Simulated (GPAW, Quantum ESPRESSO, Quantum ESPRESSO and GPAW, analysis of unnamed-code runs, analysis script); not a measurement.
**Do two programs agree on V_H in MgH2 (P4_2/mnm)? (Quantum ESPRESSO and GPAW)**

How far apart do two plane-wave programs put the levels and formation energies of V_H in MgH2 (P4_2/mnm)? Both take a cell of 72 host atoms with 1 H taken out.

Program: Quantum ESPRESSO and GPAW. Level of theory: two programs on one cell. Results are calculated unless marked as measured.

### 1. The starting structure

The cell holds 71 atoms: 24 Mg and 47 H. Cell: a = 8.950 Å, b = 8.950 Å, c = 9.023 Å, α = 90.0°, β = 90.0°, γ = 90.0°. It derives from MgH2 (space group P4_2/mnm). Nearest the centre at fractional (0.402, 0.598, 0.500): Mg25 at 1.93 Å, Mg67 at 1.95 Å, Mg61 at 1.95 Å, H47 at 2.48 Å, H28 at 2.74 Å, H34 at 2.74 Å, H9 at 2.74 Å, H15 at 2.74 Å.

Coordinates:

```
CELL_PARAMETERS angstrom
8.95034 0.00000 0.00000
0.00000 8.95034 0.00000
0.00000 0.00000 9.02282
ATOMIC_POSITIONS crystal
Mg 0.25000 0.25000 0.16667
Mg 0.00000 0.00000 0.00000
H 0.34778 0.34778 0.00000
H 0.40222 0.09778 0.16667
H 0.15222 0.15222 0.00000
H 0.09778 0.40222 0.16667
Mg 0.25000 0.25000 0.50000
Mg 0.00000 0.00000 0.33333
H 0.34778 0.34778 0.33333
H 0.40222 0.09778 0.50000
H 0.15222 0.15222 0.33333
H 0.09778 0.40222 0.50000
Mg 0.25000 0.25000 0.83333
Mg 0.00000 0.00000 0.66667
H 0.34778 0.34778 0.66667
H 0.40222 0.09778 0.83333
H 0.15222 0.15222 0.66667
H 0.09778 0.40222 0.83333
Mg 0.25000 0.75000 0.16667
Mg 0.00000 0.50000 0.00000
H 0.34778 0.84778 0.00000
H 0.40222 0.59778 0.16667
H 0.15222 0.65222 0.00000
H 0.09778 0.90222 0.16667
Mg 0.25000 0.75000 0.50000
Mg 0.00000 0.50000 0.33333
H 0.34778 0.84778 0.33333
H 0.15222 0.65222 0.33333
H 0.09778 0.90222 0.50000
Mg 0.25000 0.75000 0.83333
Mg 0.00000 0.50000 0.66667
H 0.34778 0.84778 0.66667
H 0.40222 0.59778 0.83333
H 0.15222 0.65222 0.66667
H 0.09778 0.90222 0.83333
Mg 0.75000 0.25000 0.16667
Mg 0.50000 0.00000 0.00000
H 0.84778 0.34778 0.00000
H 0.90222 0.09778 0.16667
H 0.65222 0.15222 0.00000
H 0.59778 0.40222 0.16667
Mg 0.75000 0.25000 0.50000
Mg 0.50000 0.00000 0.33333
H 0.84778 0.34778 0.33333
H 0.90222 0.09778 0.50000
H 0.65222 0.15222 0.33333
H 0.59778 0.40222 0.50000
Mg 0.75000 0.25000 0.83333
Mg 0.50000 0.00000 0.66667
H 0.84778 0.34778 0.66667
H 0.90222 0.09778 0.83333
H 0.65222 0.15222 0.66667
H 0.59778 0.40222 0.83333
Mg 0.75000 0.75000 0.16667
Mg 0.50000 0.50000 0.00000
H 0.84778 0.84778 0.00000
H 0.90222 0.59778 0.16667
H 0.65222 0.65222 0.00000
H 0.59778 0.90222 0.16667
Mg 0.75000 0.75000 0.50000
Mg 0.50000 0.50000 0.33333
H 0.84778 0.84778 0.33333
H 0.90222 0.59778 0.50000
H 0.65222 0.65222 0.33333
H 0.59778 0.90222 0.50000
Mg 0.75000 0.75000 0.83333
Mg 0.50000 0.50000 0.66667
H 0.84778 0.84778 0.66667
H 0.90222 0.59778 0.83333
H 0.65222 0.65222 0.66667
H 0.59778 0.90222 0.83333
```

The host's dielectric constants go in as inputs: (4.17, 4.17, 4.22) along x, y and z for the electrons alone, (12.03, 12.03, 8.56) along x, y and z with the ions, from a response run on this crystal (DFPT, PBEsol, ph.x of Quantum ESPRESSO) at that run's own cell.

The cell's shortest repeat is 9.0 Å.

### 2. Quantum ESPRESSO: the charge states

Each charge needs its own total energy at its own relaxed structure. The first state starts from small random displacements of the atoms near the defect, and the others from the structure of a charge already relaxed. A uniform background keeps charged cells neutral.

Method: Quantum ESPRESSO plane-wave DFT, PBEsol, GBRV 1.5 PBEsol potentials. One state in full; the table below says how the others differ.

File pw.in:

```
&CONTROL
  calculation = 'relax'
  prefix = 'pwscf'
  outdir = './tmp'
  pseudo_dir = './pseudo'
  tprnfor = .true.
  disk_io = 'low'
  nstep = 70
  forc_conv_thr = 0.00078
  etot_conv_thr = 0.0001
/
&SYSTEM
  ibrav = 0
  nat = 71
  ntyp = 2
  ecutwfc = 40
  ecutrho = 324
  nbnd = 148
  occupations = 'fixed'
  tot_charge = -1
  nosym = .true.
/
&ELECTRONS
  conv_thr = 7d-08
  electron_maxstep = 100
  mixing_beta = 0.5
/
&IONS
  ion_dynamics = 'bfgs'
/
ATOMIC_SPECIES
Mg    24.3050 mg_pbesol_v1.4.uspp.F.UPF
H      1.0080 h_pbesol_v1.4.uspp.F.UPF
CELL_PARAMETERS angstrom
   8.9503421992    0.0000000000    0.0000000000
   0.0000000000    8.9503421992    0.0000000000
   0.0000000000    0.0000000000    9.0228203409
ATOMIC_POSITIONS crystal
Mg     0.2500000000    0.2500000000    0.1666666667
Mg     0.0000000000    0.0000000000    0.0000000000
[... 6 atom lines left out ...]
H      0.3431830044    0.3468954770    0.3303084207
[... 5 atom lines left out ...]
H      0.3504278262    0.3505659316    0.6706874107
[... 9 atom lines left out ...]
Mg     0.2488699671    0.7548133711    0.4974204827
[... 1 atom line left out ...]
H      0.3423336918    0.8479949875    0.3345502107
H      0.1497173488    0.6494223392    0.3374367270
[... 3 atom lines left out ...]
H      0.3521583153    0.8444058914    0.6658655217
[... 1 atom line left out ...]
H      0.1502027271    0.6470185536    0.6669388242
[... 12 atom lines left out ...]
H      0.5980029587    0.3971947751    0.4975906682
[... 13 atom lines left out ...]
Mg     0.5033980000    0.4966265195    0.3361878646
[... 2 atom lines left out ...]
H      0.6517110316    0.6572676629    0.3310123308
[... 2 atom lines left out ...]
Mg     0.5005878678    0.4989076906    0.6720698292
[... 2 atom lines left out ...]
H      0.6571366997    0.6529661214    0.6641409064
H      0.5977794516    0.9022205484    0.8333333333
K_POINTS crystal
1
0.25 0.25 0.25 1.0
```

File pp_potential.in:

```
&INPUTPP
  prefix = 'pwscf'
  outdir = './tmp'
  filplot = 'potential.dat'
  plot_num = 11
/
&PLOT
  nfile = 1
  filepp(1) = 'potential.dat'
  iflag = 3
  output_format = 6
  fileout = 'potential.cube'
/
```

Launch:

```bash
$ OMP_NUM_THREADS=1 mpirun -n 8 pw.x -in pw.in > pw.out
$ OMP_NUM_THREADS=1 mpirun -n 8 pp.x -in pp_potential.in > pp_potential.out
```

The program printed:

```text
[shortened: banners, details of potentials and solvers, and blank lines are left out]
     bravais-lattice index     =            0
     lattice parameter (alat)  =      16.9137  a.u.
     unit-cell volume          =    4877.7349 (a.u.)^3
     number of atoms/cell      =           71
     number of atomic types    =            2
     number of electrons       =       288.00
     number of Kohn-Sham states=          148
     kinetic-energy cutoff     =      40.0000  Ry
     charge density cutoff     =     324.0000  Ry
     scf convergence threshold =      7.0E-08
     mixing beta               =       0.5000
     number of iterations used =            8  plain     mixing
     energy convergence thresh.=      1.0E-04
     force convergence thresh. =      7.8E-04
     Exchange-correlation= SLA  PW   PSX  PSC
                           (   1   4  10   8   0   0   0)
     nstep                     =           70
     crystal axes: (cart. coord. in units of alat)
               a(1) = (   1.000000   0.000000   0.000000 )
[...]
new trust radius        =       0.0495157832 bohr
[...]
ATOMIC_POSITIONS (crystal)
Mg               0.2500854534        0.2501715847        0.1665765322
[...]
Self-consistent Calculation
[...]
k = 0.2500 0.2500 0.2480 ( 20853 PWs)   bands (ev):
   -71.5974 -71.5964 -71.5961 -71.5926 -71.5781 -71.5768 -71.5716 -71.5705
[...]
highest occupied, lowest unoccupied level (ev):     4.1375    5.4763
!    total energy              =   -3057.40250979 Ry
[...]
convergence has been achieved in   6 iterations
     Forces acting on atoms (cartesian axes, Ry/au):
     atom    1 type  1   force =     0.00013020    0.00037928   -0.00020367
[...]
Total force =     0.003087     Total SCF correction =     0.000030
[...]
bfgs converged in  21 scf cycles and  20 bfgs steps
[...]
End of BFGS Geometry Optimization
     Final energy             =   -3057.4025097889 Ry
[...]
ATOMIC_POSITIONS (crystal)
Mg               0.2494722938        0.2486850043        0.1669949597
[...]
JOB DONE.
```

Wall time 5.3 min (8 MPI ranks of Arm Neoverse V2, shared host); peak memory 3.1 GiB.

The runs, on 8 MPI ranks of Arm Neoverse V2, shared host:

| charge | moment held (μB) | k-points | occupations | outcome | force calls | largest force component (eV/Å) | time |
| --- | --- | --- | --- | --- | --- | --- | --- |
| −1 | no spin | one point at (¼, ¼, ¼) | fixed | converged | 21 | 0.017 | 5.3 min |
| +1 | no spin | one point at (¼, ¼, ¼) | fixed | converged | 25 | 0.019 | 6.3 min |
| 0 | 1 | one point at (¼, ¼, ¼) | fixed | converged | 18 | 0.017 | 9.7 min |

### 3. GPAW: the charge states

Each charge needs its own total energy at its own relaxed structure. GPAW starts from the structures that Quantum ESPRESSO relaxed in the same cell. A uniform background keeps charged cells neutral.

Method: GPAW plane-wave PAW DFT, PBEsol. One state in full; the table below says how the others differ.

File run.py:

```python
import numpy as np
from ase.io import read, write
from ase.parallel import parprint, world
from gpaw import GPAW, PW
from gpaw import setup_paths
from ase.optimize import BFGS

setup_paths.insert(0, '.')
atoms = read('structure.xyz')
calc = GPAW(mode=PW(550),
            xc='PBEsol',
            kpts=[[0.25, 0.25, 0.25]],
            charge=-1,
            occupations={'name': 'fermi-dirac', 'width': 0.001},
            nbands=152,
            convergence={'density': 1e-05, 'forces': 0.001},
            maxiter=150,
            symmetry='off',
            txt='gpaw.txt')
atoms.calc = calc
opt = BFGS(atoms, trajectory='relax.traj', logfile='-')
done = opt.run(fmax=0.02, steps=80)
parprint('Converged:', done)
energy = atoms.get_potential_energy()
forces = atoms.get_forces()
parprint(f'Energy: {energy:.6f} eV, largest force {np.linalg.norm(forces, axis=1).max():.4f} eV/A')
calc.write('gs.gpw')
write('final.xyz', atoms)
for s in range(calc.get_number_of_spins()):
    parprint('Levels (eV), spin', s, calc.get_eigenvalues(kpt=0, spin=s)[-16:].round(3))
field = calc.get_electrostatic_potential()
if world.rank == 0:
    np.save('potential.npy', field)
field = calc.get_pseudo_density()
if world.rank == 0:
    np.save('density.npy', field)
```

File structure.xyz:

```xyz
71
Lattice="8.950342199237694 0.0 0.0 0.0 8.950342199237692 0.0 0.0 0.0 9.022820340952702" Properties=species:S:1:pos:R:3 pbc="T T T"
Mg       2.23286240       2.22581589       1.50676552
Mg      -0.02602279       0.02627388      -0.00041741
[... 6 atom lines left out ...]
H        3.12179850       3.07902378       2.97111586
[... 5 atom lines left out ...]
H        3.14245828       3.05532033       6.05659109
[... 9 atom lines left out ...]
Mg       2.43777892       6.51122712       4.51308198
[... 1 atom line left out ...]
H        3.08117602       7.63278109       2.96500874
H        1.32485708       5.86153690       2.96444196
[... 3 atom lines left out ...]
H        3.09482999       7.62210469       6.05908393
[... 1 atom line left out ...]
H        1.32217979       5.86641772       6.06042256
[... 12 atom lines left out ...]
H        5.36558773       3.57794313       4.51215182
[... 13 atom lines left out ...]
Mg       4.38149603       4.57346452       3.08149120
[... 2 atom lines left out ...]
H        5.89443098       5.80938307       2.96834152
[... 2 atom lines left out ...]
Mg       4.37940396       4.56801338       5.94254549
[... 2 atom lines left out ...]
H        5.87659472       5.82463492       6.05090586
H        5.36615486       8.08601670       7.52874825
```

Launch:

```bash
$ gpaw-setup -f PBEsol H Mg
$ OMP_NUM_THREADS=1 mpirun -n 8 gpaw python run.py > stdout
```

The program printed:

```text
[shortened: banners, details of potentials and solvers, and blank lines are left out]
Input parameters:
  mode=PW(ecut=550.0),
  charge=-1,
  convergence={'density': 1e-05, 'forces': 0.001},
  kpts=KPoints(kpts=array([[0.25, 0.25, 0.25]])),
  maxiter=150,
  nbands=152,
  occupations=Occupations(name='fermi-dirac', width=0.001),
  symmetry=Symmetry(point_group=False, time_reversal=False),
  xc=XC(name='PBEsol')
    / | H          H        |
   /Mg|   Mg         Hg     |
  /  HMg     H          H   |
 *   H| H       H  H   Mg   |
 |  Mg| MgH   Mg   MgH      |
 |    Mg  HMg    Mg  Hg     |
 |   H|      H  H       H   |
 |    | Mg  Mg  H  Mg       |
 |    | H Hg  Mg   H Hg   Mg|
 |    .---H--H---Mg--H--H---.
 |   H       H  H       H  /
 |  /   Mg         Mg     /
 | /      H    Mg    H   /
 |/             H       /
Atoms  # Å, Bohr magnetons
|    | symbol |         x |         y |         z |    initial magnetic moments |
[...]
Fermi level: 3.273
[...]
| band index |      eig [eV] | occ [0-2] |
|          0 |       -73.188 |     2.000 |
[...]
Gap: 1.337 eV
[...]
Forces  # eV/Ang
|        x |        y |        z |
|  0.00260 |  0.00944 | -0.00597 |  # Mg   0
[...]
SCF iterations
|iter     | |      energy | eigst |  dens |force |
[...]
Converged in 8 steps
[...]
Energy contributions relative to reference atoms: (reference = -131079.935356)
Energy contributions:
  Kinetic:         145.508935
  Coulomb:        -123.134052
  Zero:             -1.147623
  External:          0.000000
  Xc:             -234.054096
  Entropy:          -0.000000
[...]
Free energy:    -212.826835
  Extrapolated:   -212.826835
[...]
Fermi level: 3.273
[...]
| band index |      eig [eV] | occ [0-2] |
|          0 |       -73.187 |     2.000 |
[...]
Gap: 1.343 eV
[...]
Forces  # eV/Ang
|        x |        y |        z |
| -0.00065 | -0.00143 |  0.00101 |  # Mg   0
[key lines of the parts left out:]
dipole moment: (-28.990286, 20.101841, -13.308293)  # |e|*Ang
```

The runs, on 8 MPI ranks of Arm Neoverse V2, shared host:

| charge | moment held (μB) | k-points | occupations | outcome | force calls | largest force component (eV/Å) |
| --- | --- | --- | --- | --- | --- | --- |
| −1 | no spin | one point at (¼, ¼, ¼) | 0.001 eV wide | converged | 3 | 0.0080 |
| +1 | no spin | one point at (¼, ¼, ¼) | 0.001 eV wide | converged | 6 | 0.013 |
| 0 | 1 | one point at (¼, ¼, ¼) | 0.001 eV wide | converged | 2 | 0.014 |

### 4. Corrections

A charged cell interacts with its periodic copies and the background. The energy of a point charge, screened by the host's static dielectric constant, removes the leading part. The potential at far atoms (Gaussian weight of 0.7 Å), less the host's and less the model's, gives a shift, which enters times the charge. Each program has its own host run, band edges and elemental references.

Quantum ESPRESSO, by state, in eV:

| charge | moment (μB) | energy over the host, electrons at the valence top | point-charge term | shift at far sites | its spread | correction |
| --- | --- | --- | --- | --- | --- | --- |
| −1 | 0 | 19.669 | 0.210 | 0.026 | 0.058 | 0.184 |
| +1 | 0 | 14.347 | 0.210 | -0.044 | 0.082 | 0.166 |
| 0 | 1 | 16.966 | 0.000 | -0.010 | 0.011 | 0.000 |

GPAW, by state, in eV:

| charge | moment (μB) | energy over the host, electrons at the valence top | point-charge term | shift at far sites | its spread | correction |
| --- | --- | --- | --- | --- | --- | --- |
| −1 | 0 | 7.422 | 0.210 | 0.028 | 0.059 | 0.181 |
| +1 | 0 | 2.105 | 0.210 | -0.040 | 0.073 | 0.169 |
| 0 | 1 | 4.719 | 0.000 | -0.009 | 0.011 | 0.000 |

### 5. Side by side

Gap and levels in eV, each from its own valence top; in brackets without the correction:

| program | gap | (+1/0) | (0/−1) |
| --- | --- | --- | --- |
| Quantum ESPRESSO | 3.521 | 2.454 (2.619) | 2.887 (2.703) |
| GPAW | 3.523 | 2.444 (2.614) | 2.884 (2.702) |

Formation energies in eV, Fermi level at the valence top, the exchanged atoms taken from or given to their elements:

| charge | Quantum ESPRESSO | GPAW | difference |
| --- | --- | --- | --- |
| +1 | -1.079 | -1.088 | -0.009 |
| 0 | 1.375 | 1.356 | -0.019 |
| −1 | 4.262 | 4.240 | -0.022 |

### 6. What came out

| Quantity | Value |
| --- | --- |
| difference in the gap | 0.002 eV |
| largest difference in a level | 0.010 eV |
| largest difference in a formation energy | 0.022 eV |

**Reading.** The corrected levels differ by at most 0.010 eV, at (+1/0), the gaps by 0.002 eV and the formation energies by 0.022 eV. Quantum ESPRESSO gives (+1/0) at 2.45 and (0/−1) at 2.89 eV above the valence top, in a gap of 3.52 eV (charges −1 to +1 were run). GPAW gives (+1/0) at 2.44 and (0/−1) at 2.88 eV above the valence top, in a gap of 3.52 eV (charges −1 to +1 were run). From the first structures the second relaxations gained at most 0.001 eV. The remarks that follow take the numbers of Quantum ESPRESSO. Under H-rich conditions the lowest formation energy of the charges run is negative for Fermi levels from 0.00 to 1.08 eV. Under Mg-rich conditions the lowest formation energy of the charges run is negative for Fermi levels from 0.00 to 1.41 eV. The elemental reference is the H2 molecule, taken at 0 K, with no correction of the binding and no zero-point energy. Core time for the states listed: 2.8 h with Quantum ESPRESSO, the first from displaced ideal sites and the others chained to it, on shared hosts. Agreement tests the programs, not the model: both share the functional, the cell, the sampling and the correction. Limits: one k-point off the zone centre stands for the whole zone; periodic copies of the defect are only 9.0 Å apart; PBEsol makes the gap too small and tends to spread out bound carriers.

[Logs are printed without paths, hosts, clocks, repeated set-up lines and the standing remarks that a program may print on its own settings, such as how far it seeks lower states.]

[Hosts, paths, dates, database ids (printed as entryN), source tags and the programs' standing remarks are cut or masked in the printed files.]

[Where a table of states has a column of steps, it counts the stored structures, which are thinned; the runs took as many ionic steps or more.]

[For some hosts the program warned that the k-mesh of the response run may be too coarse for force constants and the static dielectric constant; such warnings are not shown here.]

[This study's Quantum ESPRESSO runs used version 7.5.]
